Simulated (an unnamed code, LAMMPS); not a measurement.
**Glassy 85GeO2-15Li2O (mol %) (78 atoms): a short ab initio trajectory**

Aim: follow glassy 85GeO2-15Li2O (mol %) (78 atoms) for a short time with forces from DFT, then look at structure and electrons in the last frame.

Main program and level: unnamed code; Kohn-Sham DFT, revPBE, PAW (set soft_2), plane waves.

**1. The structure**

The cell holds 78 atoms: 22 Ge, 8 Li and 48 O. Cell: a = 10.336 Å, b = 10.336 Å, c = 10.336 Å, α = 90.0°, β = 90.0°, γ = 90.0°. 78 atoms (22 Ge, 8 Li, 48 O) placed at random at 3.6 g/cm³, melted at 4000 K for 10 ps at fixed volume with the Morse and Coulomb pair potential with partial charges (Pedone, Malavasi, Menziani, Cormack and Segre, J. Phys. Chem. B 110, 11780 (2006)). Quenched from 4000 K to 300 K at 100 K/ps and fixed volume, held 10 ps at zero pressure.

Before any run, some limits are plain. The quench rate of 100 K/ps far exceeds what a furnace or splat quench reaches, so expect more defects and frozen-in strain than in a real sample. The network of bonds at the start is that of the classical potential that made the cell. Only the Γ point is sampled, in a cell whose shortest periodic width is 10 Å.

**2. The classical run that made the cell**

A classical potential supplies the starting structure, since it reaches far longer times than DFT.

This step: classical MD, Morse and Coulomb pair potential with partial charges (Pedone, Malavasi, Menziani, Cormack and Segre, J. Phys. Chem. B 110, 11780 (2006)) (LAMMPS 22 Jul 2025 - Update 4).

Input file in.lmp:

```
# melt-quench of Ge22Li8O48
units metal
atom_style charge
boundary p p p
region box block 0 10.3772 0 10.3772 0 10.3772
create_box 3 box
mass 1 72.6300   # Ge
mass 2 6.9400   # Li
mass 3 15.9990   # O
create_atoms 1 random 22 619084 NULL overlap 1.5 maxtry 2000
create_atoms 2 random 8 619091 NULL overlap 1.5 maxtry 2000
create_atoms 3 random 48 619098 NULL overlap 1.5 maxtry 2000
pair_style hybrid/overlay pedone 5.5 coul/long 8.0
pair_coeff * * coul/long
pair_coeff 1 3 pedone 0.158118 2.294230 2.261313 5   # Ge-O
pair_coeff 2 3 pedone 0.001114 3.429506 2.681360 1   # Li-O
pair_coeff 3 3 pedone 0.042395 1.379316 3.618701 22   # O-O
set type 1 charge 2.4
set type 2 charge 0.6
set type 3 charge -1.2
kspace_style pppm 1.0e-4
neigh_modify delay 0 every 1 check yes
thermo_style custom step time temp pe press density
thermo_modify norm yes
timestep 0.002
thermo 100
min_style cg
minimize 1e-4 1e-4 200 2000
reset_timestep 0
velocity all create 4000 619085 mom yes dist gaussian
fix lim all nve/limit 0.05
fix lan all langevin 4000 4000 0.2 619086 zero yes
thermo 500
run 1000 post no
# [... 7 lines left out ...]
fix md all nvt temp 4000 300 0.2
run 18500 post no
unfix md
thermo 1666
fix md all npt temp 300 300 0.2 iso 0 0 2
run 5000 post no
unfix md
write_dump all custom glass.dump id type xs ys zs modify sort id
```

Launch:

```console
lmp -in in.lmp -log none -nocite
```

Numbers of over 12 decimals in the logs are rounded to 6 here.

The program printed:

```text
LAMMPS (22 Jul 2025 - Update 4)
Created orthogonal box = (0 0 0) to (10.3772 10.3772 10.3772)
Created 22 atoms
Created 8 atoms
Created 48 atoms
PPPM initialization ...
  G vector (1/distance) = 0.38690341
  grid = 12 12 12
  estimated relative force accuracy = 4.6469425e-05
   Step          Time           Temp          PotEng         Press         Density
         0   0              0             -1.3377061      557977.8       3.5980139
        71   0.142          0             -14.515052     -27678.735      3.5980139
Minimization stats:
  Stopping criterion = energy tolerance
  Energy initial, next-to-last, final =
     -1.33770607513462  -14.5137174923323  -14.5150521435534
  Force two-norm initial, final = 276.18174 2.2637545
  Iterations, force evaluations = 71 86
   Step          Time           Temp          PotEng         Press         Density
         0   0              4000          -14.515052      10374.702      3.5980139
       500   1              1890.47       -14.328005     -1245.9222      3.5980139
      1000   2              1989.0364     -14.350229      9586.9104      3.5980139
   Step          Time           Temp          PotEng         Press         Density
      1000   2              1989.0364     -14.350229      9586.9104      3.5980139
      1666   3.332          4438.0491     -13.954232      27145.866      3.5980139
      2499   4.998          3884.4742     -14.002445      25883.371      3.5980139
      3332   6.664          3568.52       -13.982502     -13708.88       3.5980139
      4165   8.33           4088.9514     -14.037442      19218.122      3.5980139
      4998   9.996          3825.3905     -14.016414     -9588.1421      3.5980139
      5831   11.662         3422.8875     -13.945952      12205.05       3.5980139
[... 1 line left out ...]
   Step          Time           Temp          PotEng         Press         Density
[... 12 lines left out ...]
   Step          Time           Temp          PotEng         Press         Density
[... 1 line left out ...]
     24990   49.98          278.08695     -14.600556      1283.865       3.6103092
     26656   53.312         259.00026     -14.598353     -2666.6436      3.6173168
     28322   56.644         278.9327      -14.603671      14699.544      3.6226228
     29500   59             308.14414     -14.61046       16301.746      3.6414754
```

**3. Dynamics started at 300 K**

Without a thermostat the total energy must stay constant, which tests forces and time step. The time step is 1.0 fs.

Input file input.yaml:

```yaml
crystal:
  lattice:
    - [10.33575, 0.0, 0.0]
    - [0.0, 10.33575, 0.0]
    - [0.0, 0.0, 10.33575]
  atoms:
    - { symbol: Ge, position: [0.70022, 0.31351, 0.93634] }
    - { symbol: Ge, position: [0.90353, 0.42634, 0.36374] }
    - { symbol: Ge, position: [0.94295, 0.6693, 0.15823] }
    - { symbol: Ge, position: [0.3554, 0.99261, 0.88662] }
    - { symbol: Ge, position: [0.85461, 0.07057, 0.4968] }
    - { symbol: Ge, position: [0.68267, 0.76603, 0.72791] }
    - { symbol: Ge, position: [0.17741, 0.45056, 0.85134] }
    - { symbol: Ge, position: [0.01561, 0.9914, 0.7551] }
    - { symbol: Ge, position: [0.77271, 0.9128, 0.23423] }
    - { symbol: Ge, position: [0.99751, 0.67694, 0.70973] }
    - { symbol: Ge, position: [0.99271, 0.21635, 0.99442] }
    - { symbol: Ge, position: [0.53904, 0.68907, 0.18036] }
    - { symbol: Ge, position: [0.22059, 0.6105, 0.4793] }
    - { symbol: Ge, position: [0.35733, 0.92626, 0.30531] }
    - { symbol: Ge, position: [0.25607, 0.20489, 0.69875] }
    - { symbol: Ge, position: [0.49072, 0.56445, 0.89541] }
    - { symbol: Ge, position: [0.76288, 0.36327, 0.62494] }
    - { symbol: Ge, position: [0.34416, 0.29619, 0.4263] }
    - { symbol: Ge, position: [0.424, 0.83712, 0.60552] }
    - { symbol: Ge, position: [0.09345, 0.1462, 0.295] }
    - { symbol: Ge, position: [0.60723, 0.37932, 0.24797] }
    - { symbol: Ge, position: [0.66916, 0.00458, 0.94671] }
    - { symbol: Li, position: [0.10058, 0.92039, 0.10441] }
    - { symbol: Li, position: [0.16053, 0.75599, 0.92244] }
    - { symbol: Li, position: [0.24818, 0.69241, 0.17325] }
    - { symbol: Li, position: [0.06512, 0.84115, 0.34142] }
    - { symbol: Li, position: [0.58198, 0.10154, 0.3859] }
    - { symbol: Li, position: [0.87619, 0.50035, 0.90572] }
    - { symbol: Li, position: [0.50874, 0.14378, 0.1117] }
    - { symbol: Li, position: [0.4747, 0.53811, 0.61262] }
    - { symbol: O, position: [0.55579, 0.66568, 0.77792] }
    - { symbol: O, position: [0.79172, 0.20733, 0.56664] }
    - { symbol: O, position: [0.06109, 0.56492, 0.81845] }
    - { symbol: O, position: [0.91151, 0.82537, 0.22857] }
    - { symbol: O, position: [0.33366, 0.14982, 0.83562] }
    - { symbol: O, position: [0.24053, 0.21179, 0.34064] }
    - { symbol: O, position: [0.54495, 0.53592, 0.24091] }
    - { symbol: O, position: [0.3968, 0.90393, 0.74826] }
    - { symbol: O, position: [0.74352, 0.99302, 0.09372] }
    - { symbol: O, position: [0.61917, 0.30274, 0.10573] }
    - { symbol: O, position: [0.00152, 0.3031, 0.33302] }
    - { symbol: O, position: [0.20207, 0.97905, 0.25767] }
    - { symbol: O, position: [0.08886, 0.63419, 0.58062] }
    - { symbol: O, position: [0.19494, 0.35579, 0.71406] }
    - { symbol: O, position: [0.66301, 0.78639, 0.21967] }
    - { symbol: O, position: [0.99522, 0.06563, 0.4039] }
    - { symbol: O, position: [0.70927, 0.88648, 0.8387] }
    - { symbol: O, position: [0.90116, 0.98249, 0.63408] }
    - { symbol: O, position: [0.35212, 0.68912, 0.57107] }
    - { symbol: O, position: [0.08721, 0.68713, 0.07749] }
    - { symbol: O, position: [0.48391, 0.02047, 0.26181] }
    - { symbol: O, position: [0.23268, 0.92216, 0.96581] }
    - { symbol: O, position: [0.93245, 0.56477, 0.28403] }
    - { symbol: O, position: [0.03417, 0.14481, 0.1382] }
    - { symbol: O, position: [0.58632, 0.43099, 0.90391] }
    - { symbol: O, position: [0.40945, 0.78399, 0.23741] }
    - { symbol: O, position: [0.59391, 0.82189, 0.59826] }
    - { symbol: O, position: [0.98805, 0.08571, 0.88443] }
    - { symbol: O, position: [0.75341, 0.00602, 0.37969] }
    - { symbol: O, position: [0.0545, 0.82824, 0.76393] }
    - { symbol: O, position: [0.49628, 0.00085, 0.97307] }
    - { symbol: O, position: [0.68798, 0.15621, 0.88725] }
    - { symbol: O, position: [0.33044, 0.51551, 0.86901] }
    - { symbol: O, position: [0.61247, 0.41517, 0.59164] }
    - { symbol: O, position: [0.14454, 0.08095, 0.68529] }
    - { symbol: O, position: [0.85906, 0.31092, 0.01218] }
    - { symbol: O, position: [0.49729, 0.66477, 0.01929] }
    - { symbol: O, position: [0.27856, 0.4556, 0.44965] }
    - { symbol: O, position: [0.74978, 0.37866, 0.31542] }
    - { symbol: O, position: [0.1138, 0.33174, 0.94572] }
    - { symbol: O, position: [0.48376, 0.3098, 0.34076] }
    - { symbol: O, position: [0.8774, 0.4427, 0.52887] }
    - { symbol: O, position: [0.79578, 0.37038, 0.79048] }
    - { symbol: O, position: [0.82732, 0.62381, 0.04886] }
    - { symbol: O, position: [0.1807, 0.69801, 0.3453] }
    - { symbol: O, position: [0.82955, 0.6959, 0.69662] }
    - { symbol: O, position: [0.37053, 0.91824, 0.46982] }
    - { symbol: O, position: [0.35638, 0.22094, 0.56832] }
kpoints:
  mp_grid: { grid: [1, 1, 1] }
hamiltonian:
  xc: revpbe
scf:
  occupations: { method: gaussian, width: 0.05 }
output:
  forces: true
md:
  timestep: 1.0
  n_steps: 214
  ensemble: nve
  temperature: 300
  initial_velocities: maxwell_boltzmann
  seed: 6178
```

Launch:

```console
dft run input.yaml --threads 4 --pin off --max-ram 8192MiB --backend cpu --events-out ev --progress --plain --runs-dir out
```

The program printed:

```text
Warning: md: disabling space-group detection — thermal motion breaks the input geometry's symmetry, so no spatial operation reduces the k-mesh or symmetrises the density; time reversal is kept, so that k and −k are solved as one point where they differ and the mesh holds both, and exact exchange and, on two spinor components, a DFT+U term hold to it where the run has them: [...]
Engine: dft, aarch64-unknown-linux-gnu
Pseudopotentials: kind: paw
Pseudopotential: Ge, paw, valence charge 14, recommended cutoff 420 eV (normal), Ge.paw
Pseudopotential: Li, paw, valence charge 3, recommended cutoff 420 eV (normal), Li.paw
Pseudopotential: O, paw, valence charge 6, recommended cutoff 420 eV (normal), O.paw
[... 5 lines on functional and potentials left out ...]
Crystal: 78 atoms, lattice volume = 1104.145 Å³
Basis set: ecut = 420 eV, 21631 PW (Γ), exchange–correlation on 144×144×144 points (8 copies of the dense FFT grid, shifted against one another)
Bands: 388, of which v1, the nominal top of the filled ones, is band 310 counted from 1 (309 counted from 0)
Symmetry: 1 space group operations
k-points: 1
[... 9 lines on functional and potentials left out ...]
Initial density: superposition of atomic densities (neutral atoms: chi_scale 0, normalization atom), corrected by the library's trained network
Initial wavefunctions: pseudopotential atomic-orbital guess
Functional: x = revpbe(κ = 1.245, μ = 0.219515), c = pbe(β = 0.066725)
SCF iter   1: F=—  HF=-123516.281606 eV  |F-HF|=—  |Δ(HF+E_count)|=         —  Δρ=4.76e-3  dr2=3.01e-1  ethr=1.77e-3  ⟨swp⟩=6.0  Hψ=1528  notcnv=0  defer=44
preconditioner: auto → Resta (q_TF=auto, 2.478 Å⁻¹)  ε∞=2.7  [insulator: Δε(μ)=1.239 eV  Ē_g=21.075 eV  σ=0.050 eV  W_gap=1.00  n_scr=256 (ndim 8)  ℏωp=27.5 eV  f_vac=0.232  D(μ)=0.00/eV (n_scr^D=0)  ε∞_Penn≈2.7]
SCF iter   2: F=—  HF=-123516.227205 eV  |F-HF|=—  |Δ(HF+E_count)|=   5.44e-2  Δρ=2.50e-3  dr2=4.94e-2  ethr=4.85e-5  ⟨swp⟩=2.0  Hψ=602  notcnv=0  defer=72
SCF iter   3: F=—  HF=-123516.224444 eV  |F-HF|=—  |Δ(HF+E_count)|=   2.76e-3  Δρ=1.03e-3  dr2=1.60e-2  ethr=7.96e-6  ⟨swp⟩=2.0  Hψ=465  notcnv=0  defer=72
SCF iter   4: F=—  HF=-123516.224379 eV  |F-HF|=—  |Δ(HF+E_count)|=   6.42e-5  Δρ=4.95e-4  dr2=2.70e-3  ethr=2.57e-6  ⟨swp⟩=2.0  Hψ=512  notcnv=0  defer=72
SCF iter   5: F=—  HF=-123516.224262 eV  |F-HF|=—  |Δ(HF+E_count)|=   1.17e-4  Δρ=1.72e-4  dr2=3.52e-4  ethr=4.36e-7  ⟨swp⟩=2.0  Hψ=512  notcnv=0  defer=72
SCF iter   6: F=—  HF=-123516.224493 eV  |F-HF|=—  |Δ(HF+E_count)|=   2.31e-4  Δρ=9.22e-5  dr2=8.36e-5  ethr=5.68e-8  ⟨swp⟩=2.0  Hψ=526  notcnv=0  defer=72
SCF iter   7: F=—  HF=-123516.224153 eV  |F-HF|=—  |Δ(HF+E_count)|=   3.40e-4  Δρ=2.54e-5  dr2=7.01e-6  ethr=1.35e-8  ⟨swp⟩=2.0  Hψ=624  notcnv=0  defer=72
SCF iter   8: F=—  HF=-123516.225522 eV  |F-HF|=—  |Δ(HF+E_count)|=   1.37e-3  Δρ=1.34e-5  dr2=1.90e-6  ethr=1.13e-9  ⟨swp⟩=2.0  Hψ=598  notcnv=0  defer=73
SCF iter   9: F=—  HF=-123516.225523 eV  |F-HF|=—  |Δ(HF+E_count)|=   4.69e-7  Δρ=4.07e-6  dr2=1.67e-7  ethr=3.06e-10  ⟨swp⟩=2.0  Hψ=611  notcnv=0  defer=73
SCF iter  10: F=-123516.225523 eV  HF=-123516.225523 eV  |F-HF|=1.14e-8  |Δ(HF+E_count)|=   2.06e-7  Δρ=2.01e-6  dr2=4.44e-8  ethr=1.26e-11  ⟨swp⟩=4.0  Hψ=1147  notcnv=0
SCF 1 converged in 10 iterations: F = -123516.225523 eV  dr2 = 4.44e-8
  greatest PAW one-centre occupation: 1.000 electrons in one spin orbital (limit 2), on the Li atom at site 24 (counted from 0), in its partial waves of l = 0
md step     0: t =     0.00 fs  T =   300.0 K  F+E_penalty+E_count = -123516.22552291 eV  E_kin = 2.985906 eV  conserved = -123513.23961693 eV  (10 SCF iters)
[... from here on, the SCF cycles and remarks between the steps are left out ...]
md step     1: t =     1.00 fs  T =   304.3 K  F+E_penalty+E_count = -123516.26844995 eV  E_kin = 3.028592 eV  conserved = -123513.23985749 eV  (8 SCF iters)
md step     2: t =     2.00 fs  T =   316.7 K  F+E_penalty+E_count = -123516.39257688 eV  E_kin = 3.152335 eV  conserved = -123513.24024235 eV  (8 SCF iters)
md step     3: t =     3.00 fs  T =   336.7 K  F+E_penalty+E_count = -123516.59174797 eV  E_kin = 3.351014 eV  conserved = -123513.24073431 eV  (8 SCF iters)
md step     4: t =     4.00 fs  T =   363.4 K  F+E_penalty+E_count = -123516.85806487 eV  E_kin = 3.616773 eV  conserved = -123513.24129235 eV  (8 SCF iters)
md step     5: t =     5.00 fs  T =   395.9 K  F+E_penalty+E_count = -123517.18253139 eV  E_kin = 3.940651 eV  conserved = -123513.24188023 eV  (4 SCF iters)
md step     6: t =     6.00 fs  T =   433.4 K  F+E_penalty+E_count = -123517.55561790 eV  E_kin = 4.313142 eV  conserved = -123513.24247568 eV  (3 SCF iters)
md step     7: t =     7.00 fs  T =   474.7 K  F+E_penalty+E_count = -123517.96765582 eV  E_kin = 4.724589 eV  conserved = -123513.24306641 eV  (3 SCF iters)
md step     8: t =     8.00 fs  T =   519.0 K  F+E_penalty+E_count = -123518.40899376 eV  E_kin = 5.165338 eV  conserved = -123513.24365585 eV  (4 SCF iters)
md step     9: t =     9.00 fs  T =   565.2 K  F+E_penalty+E_count = -123518.86991369 eV  E_kin = 5.625652 eV  conserved = -123513.24426198 eV  (3 SCF iters)
md step    10: t =    10.00 fs  T =   612.4 K  F+E_penalty+E_count = -123519.34040197 eV  E_kin = 6.095503 eV  conserved = -123513.24489859 eV  (9 SCF iters)
md step    11: t =    11.00 fs  T =   659.5 K  F+E_penalty+E_count = -123519.80992981 eV  E_kin = 6.564362 eV  conserved = -123513.24556787 eV  (4 SCF iters)
md step    12: t =    12.00 fs  T =   705.4 K  F+E_penalty+E_count = -123520.26741284 eV  E_kin = 7.021157 eV  conserved = -123513.24625537 eV  (4 SCF iters)
md step    13: t =    13.00 fs  T =   749.0 K  F+E_penalty+E_count = -123520.70144941 eV  E_kin = 7.454522 eV  conserved = -123513.24692785 eV  (4 SCF iters)
md step    14: t =    14.00 fs  T =   789.0 K  F+E_penalty+E_count = -123521.10081994 eV  E_kin = 7.853275 eV  conserved = -123513.24754528 eV  (3 SCF iters)
md step    15: t =    15.00 fs  T =   824.6 K  F+E_penalty+E_count = -123521.45512522 eV  E_kin = 8.207058 eV  conserved = -123513.24806687 eV  (4 SCF iters)
md step    16: t =    16.00 fs  T =   854.7 K  F+E_penalty+E_count = -123521.75538771 eV  E_kin = 8.506923 eV  conserved = -123513.24846452 eV  (3 SCF iters)
md step    17: t =    17.00 fs  T =   878.7 K  F+E_penalty+E_count = -123521.99447514 eV  E_kin = 8.745745 eV  conserved = -123513.24873037 eV  (4 SCF iters)
md step    18: t =    18.00 fs  T =   896.1 K  F+E_penalty+E_count = -123522.16729324 eV  E_kin = 8.918426 eV  conserved = -123513.24886759 eV  (3 SCF iters)
md step    19: t =    19.00 fs  T =   906.4 K  F+E_penalty+E_count = -123522.27079211 eV  E_kin = 9.021909 eV  conserved = -123513.24888285 eV  (4 SCF iters)
md step    20: t =    20.00 fs  T =   909.8 K  F+E_penalty+E_count = -123522.30387768 eV  E_kin = 9.055095 eV  conserved = -123513.24878279 eV  (9 SCF iters)
md step    21: t =    21.00 fs  T =   906.1 K  F+E_penalty+E_count = -123522.26731546 eV  E_kin = 9.018744 eV  conserved = -123513.24857174 eV  (4 SCF iters)
md step    22: t =    22.00 fs  T =   895.7 K  F+E_penalty+E_count = -123522.16364788 eV  E_kin = 8.915390 eV  conserved = -123513.24825814 eV  (4 SCF iters)
md step    23: t =    23.00 fs  T =   879.1 K  F+E_penalty+E_count = -123521.99710129 eV  E_kin = 8.749245 eV  conserved = -123513.24785602 eV  (3 SCF iters)
[...]
md step   207: t =   207.00 fs  T =   668.8 K  F+E_penalty+E_count = -123519.90130355 eV  E_kin = 6.656451 eV  conserved = -123513.24485249 eV  (3 SCF iters)
md step   208: t =   208.00 fs  T =   672.7 K  F+E_penalty+E_count = -123519.94030966 eV  E_kin = 6.695136 eV  conserved = -123513.24517379 eV  (3 SCF iters)
md step   209: t =   209.00 fs  T =   675.2 K  F+E_penalty+E_count = -123519.96589561 eV  E_kin = 6.720479 eV  conserved = -123513.24541628 eV  (3 SCF iters)
md step   210: t =   210.00 fs  T =   676.0 K  F+E_penalty+E_count = -123519.97411930 eV  E_kin = 6.728563 eV  conserved = -123513.24555618 eV  (9 SCF iters)
md step   211: t =   211.00 fs  T =   674.9 K  F+E_penalty+E_count = -123519.96274665 eV  E_kin = 6.717173 eV  conserved = -123513.24557353 eV  (4 SCF iters)
md step   212: t =   212.00 fs  T =   671.8 K  F+E_penalty+E_count = -123519.93150672 eV  E_kin = 6.686040 eV  conserved = -123513.24546671 eV  (4 SCF iters)
md step   213: t =   213.00 fs  T =   666.8 K  F+E_penalty+E_count = -123519.88215030 eV  E_kin = 6.636902 eV  conserved = -123513.24524793 eV  (4 SCF iters)
md step   214: t =   214.00 fs  T =   660.4 K  F+E_penalty+E_count = -123519.81827042 eV  E_kin = 6.573331 eV  conserved = -123513.24493963 eV  (9 SCF iters)
SCF converged after 9 iterations
Free energy (F): -123519.818270 eV
Harris-Foulkes:  -123519.818270 eV  (|F-HF|=1.84e-8)
Internal energy: -123519.818270 eV  (E = F + TS)
E sigma→0 (E₀):  -123519.818270 eV
Fermi energy:    5.073412 eV
--- Per-component energies (eV) ---
  E_band       = -6263.354337
  E_kinetic    = 11007.584071
  E_local      = -86972.031708  (includes V_loc(G=0)·N_el)
  E_nonlocal   = 11345.280146
  E_hartree    = 36610.104677
  E_xc         = -5263.510119
  E_vxc        = -6003.282668  (∫ρ·V_xc dr)
  E_paw        = -52457.000283  (= ΣΔE_a)
  E_vpaw       = -8861.238210  (= ΣTr[D̂ρ^β])
  E_aug_tail   = 0.121718  (compensation charges beyond the density's cutoff)
  E_ewald      = -37786.751988
  E_core_change = -3.614784  (= ΣΔE_core)
  E_smearing   = -0.000000  (= −TS)
  E_closure    = -0.000000  (closes the sum)
  Σ components = -123519.818270   (vs F -123519.818270, Δ=0.00e0)
--- Forces (eV/Å), atoms counted from 1 ---
  atom   1  Ge     1.46584536    -1.97152716    -0.00043534
  atom   2  Ge     1.62792900     1.61981633    -0.49359510
  atom   3  Ge     0.95460701    -2.38657118    -0.29465655
  atom   4  Ge    -0.23534355    -0.76783512     1.27486794
  atom   5  Ge     1.30688001     1.32977435     1.29505447
  atom   6  Ge     0.45606470    -0.27899869     2.56041026
  atom   7  Ge     0.12861166    -5.04720094    -0.42633105
  atom   8  Ge    -0.89030020     0.82585215     0.72789834
  atom   9  Ge     0.91759270    -1.29583783    -0.68425261
  atom  10  Ge    -0.63903780     0.09974365    -2.16815841
  atom  11  Ge     0.28648622    -0.19241780    -1.57383445
  atom  12  Ge     2.28097621    -0.00860198    -0.41255480
  atom  13  Ge    -1.61700114    -0.18290611     0.80772911
  atom  14  Ge    -0.37700889    -0.51531644    -2.45501886
[...]
atom  77  O     -0.93993406     2.15662379    -1.35147692
  atom  78  O      0.30106404    -1.08169340    -0.08260748
  max |Σ_I F_I| component: 4.10e-5 eV/Å
--- MD trajectory: 214 steps, t = 0.0 → 214.0 fs ---
  final state: T = 660.4 K   F+E_penalty+E_count = -123519.81827042 eV   E_kin = 6.573331 eV
  conserved energy: peak-to-peak 1.021e-2 eV (1.309e-4 eV/atom) over 214.0 fs
```

The job ended after 26 min (4 threads of Arm Neoverse V1, shared host; peak memory 1.6 GiB).

Reading the cycles: dr2 is the Hartree energy of the density residual (eV), the measure of convergence; HF is the Harris–Foulkes estimate of the energy, which meets the free energy F at convergence.

The program notes that it switched symmetry off.

[end of part 1 of 3]

[Logs are printed without paths, hosts, clocks, repeated set-up lines and the standing remarks that a program may print on its own settings, such as how far it seeks lower states.]

[Hosts, paths, dates, database ids (printed as entryN), source tags and the programs' standing remarks are cut or masked in the printed files.]
